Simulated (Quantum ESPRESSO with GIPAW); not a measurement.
# Solid-state NMR of KSbF6 by GIPAW

Aim: the magnetic shielding of every site in KSbF6.

Main program and level: Quantum ESPRESSO with GIPAW 8.0dev (patched build); DFT, PBEsol, plane-wave PAW (pslibrary 1.0.0 recipes), scalar-relativistic, GIPAW; a patched development version of the program.

### Step 1. Set-up

Symmetry: P4_2/mcm, No. 132, tetragonal system. Conventional cell: a = 5.188 Å, b = 5.188 Å, c = 9.706 Å, α = 90.00°, β = 90.00°, γ = 90.00°. Sb has 6 F at 1.91 to 1.92 Å nearest. K has 8 F at 2.55 to 2.99 Å nearest. Nearest to F lie 1 Sb at 1.92 Å and 2 K at 2.99 Å. Nearest to F lie 1 Sb at 1.91 Å and 1 K at 2.55 Å. Farther neighbours and most contacts between anions are not listed.

The cell is a computed entry of the Materials Project.

This structure had its atoms relaxed beforehand (DFT, PBEsol, plane-wave PAW (pslibrary 1.0.0 recipes), Quantum ESPRESSO with GIPAW), starting from the database entry, since shieldings follow bond lengths closely.

### Step 2. Ground state

The shielding is a linear response of the occupied states, which this run provides. It is converged far beyond what an energy needs, since the response uses the wavefunctions themselves. No empty states are asked for: the response is solved without them. The mesh has a spacing of 0.33 Å⁻¹ at most. The PAW files were made with ld1.x from the pslibrary 1.0.0 recipes, with GIPAW reconstruction switched on (the recipe of F slightly mended, as the packaged one fails to give a sound file).

run_scf.py reads:

```python
from ase import Atoms
from ase.calculators.espresso import Espresso, EspressoProfile

atoms = Atoms(
    ['Sb', 'Sb', 'K', 'K', 'F', 'F', 'F', 'F', 'F', 'F', 'F', 'F', 'F', 'F', 'F', 'F'],
    cell=[
        [5.18847610, 0.00000000, 0.00000000],
        [0.00000000, 5.18847610, 0.00000000],
        [0.00000000, 0.00000000, 9.70642894],
    ],
    scaled_positions=[
        [0.00000000, 0.00000000, 0.50000000],
        [0.00000000, 0.00000000, 0.00000000],
        [0.50000000, 0.50000000, 0.25000000],
        [0.50000000, 0.50000000, 0.75000000],
        [0.73845838, 0.73845838, -0.00000000],
        [0.81514594, 0.18485406, 0.86154640],
        [0.18485406, 0.81514594, 0.13845360],
        [0.18485406, 0.18485406, 0.63845360],
        [0.73845838, 0.26154162, 0.50000000],
        [0.26154162, 0.26154162, -0.00000000],
        [0.81514594, 0.81514594, 0.63845360],
        [0.18485406, 0.81514594, 0.86154640],
        [0.18485406, 0.18485406, 0.36154640],
        [0.26154162, 0.73845838, 0.50000000],
        [0.81514594, 0.81514594, 0.36154640],
        [0.81514594, 0.18485406, 0.13845360],
    ],
    pbc=True,
)
atoms.calc = Espresso(
    profile=EspressoProfile(command='mpirun -np 4 pw.x -nk 4', pseudo_dir='./'),
    pseudopotentials={
        'Sb': 'Sb.pbesol-n-kjpaw_psl.1.0.0-gipaw.UPF',
        'K': 'K.pbesol-spn-kjpaw_psl.1.0.0-gipaw.UPF',
        'F': 'F.pbesol-n-kjpaw_psl.1.0.0-gipaw.UPF',
    },
    input_data={
        'control': {'calculation': 'scf', 'prefix': 'x', 'outdir': './tmp/'},
        'system': {'ecutwfc': 55, 'ecutrho': 330, 'nbnd': 56},
        'electrons': {'conv_thr': 1.0e-10, 'mixing_beta': 0.7, 'electron_maxstep': 100},
    },
    kpts=(4, 4, 2),
    koffset=(1, 1, 1),
)
print('energy', atoms.get_potential_energy(), 'eV')
```

ASE writes espresso.pwi from it and starts pw.x, whose log goes to espresso.pwo.

Started as:

```bash
python run_scf.py
```

Output:

```text
Warning: card &CELL ignored
Warning: card &FCP ignored
Warning: card &RISM ignored
[...]
as large as its charge; the limit is 4.5
     Functions over the limit replaced by smooth ones with the moment of the charge, as mend_augmentation asks: 1
     This moves results (see INPUT_PW). Waves and levels in the save fit builds from 8.0dev_s219 on
     using ibrav=0 with symmetry is DISCOURAGED, use correct ibrav instead

     suboptimal parallelization: some nodes have no k-points

     bravais-lattice index     =            0
     lattice parameter (alat)  =       9.8048  a.u.
     unit-cell volume          =    1763.3386 (a.u.)^3
     number of atoms/cell      =           16
     number of atomic types    =            3
     number of electrons       =       112.00
     number of Kohn-Sham states=           56
     kinetic-energy cutoff     =      55.0000  Ry
     charge density cutoff     =     330.0000  Ry
     scf convergence threshold =      1.0E-10
     mixing beta               =       0.7000
     number of iterations used =            8  plain     mixing
     Exchange-correlation= SLA-PW-PSX-PSC
                           (   1   4  10   8   0   0   0)
[...]
Sb                5.00   121.76000     Sb( 1.00)
     K                 9.00    39.09830     K ( 1.00)
     F                 7.00    18.99840     F ( 1.00)

     16 Sym. Ops., with inversion, found ( 8 have fractional translation)
[...]
number of k points=     3
[...]
Dense  grid:   178619 G-vectors     FFT dimensions: (  60,  60, 108)

     Smooth grid:    97203 G-vectors     FFT dimensions: (  48,  48,  90)

     Check: negative core charge=   -0.000002

     Initial potential from superposition of free atoms

     starting charge     111.9617, renormalised to     112.0000
     Starting wfcs are   72 randomized atomic wfcs

     Self-consistent Calculation

     iteration #  1     ecut=    55.00 Ry     beta= 0.70
     Davidson diagonalization with overlap
     ethr =  1.00E-02,  avg # of iterations =  2.0

     total energy              =   -1611.95027511 Ry
     estimated scf accuracy    <       2.20138504 Ry

     iteration #  2     ecut=    55.00 Ry     beta= 0.70
     Davidson diagonalization with overlap
     ethr =  1.97E-03,  avg # of iterations =  5.0

     total energy              =   -1612.63245349 Ry
     estimated scf accuracy    <       2.01378168 Ry

     iteration #  3     ecut=    55.00 Ry     beta= 0.70
     Davidson diagonalization with overlap
     ethr =  1.80E-03,  avg # of iterations =  2.0

     total energy              =   -1612.95780810 Ry
     estimated scf accuracy    <       0.03222415 Ry

[...]
total energy              =   -1613.00068782 Ry
[...]
iteration # 12     ecut=    55.00 Ry     beta= 0.70
     Davidson diagonalization with overlap
     ethr =  7.43E-13,  avg # of iterations =  7.0

     total energy              =   -1613.00068782 Ry
     estimated scf accuracy    <          1.9E-10 Ry

     iteration # 13     ecut=    55.00 Ry     beta= 0.70
     Davidson diagonalization with overlap
     ethr =  1.74E-13,  avg # of iterations =  3.7

     End of self-consistent calculation
     [one-electron energies left out]

!    total energy              =   -1613.00068782 Ry
     total all-electron energy =    -30711.910277 Ry
     estimated scf accuracy    <          2.0E-11 Ry

     The total energy is the sum of the following terms:
     one-electron contribution =    -377.32909828 Ry
     hartree contribution      =     249.94998214 Ry
     xc contribution           =    -160.28304112 Ry
     ewald contribution        =    -443.45996917 Ry
     one-center paw contrib.   =    -881.87856140 Ry

     convergence has been achieved in  13 iterations
[...]
JOB DONE.
```

The job ended after 51 s (4 MPI ranks of Arm Neoverse V1, shared host; peak memory 1.4 GiB; 3.3 min of CPU time).

It converged in 13 cycles to an estimated accuracy of 2e-11 Ry, on 3 irreducible k-points.

[end of part 1 of 2]

[Banner, clock, file and message-heading lines were taken out of the pw.x and gipaw.x logs.]

[Logs are printed without paths, hosts, clocks, repeated set-up lines and the standing remarks that a program may print on its own settings, such as how far it seeks lower states.]

[Hosts, paths, dates, database ids (printed as entryN), source tags and the programs' standing remarks are cut or masked in the printed files.]

[Where no reference line passes its bar on scatter, no shift is given, so a measured shift of this compound may stand uncompared.]
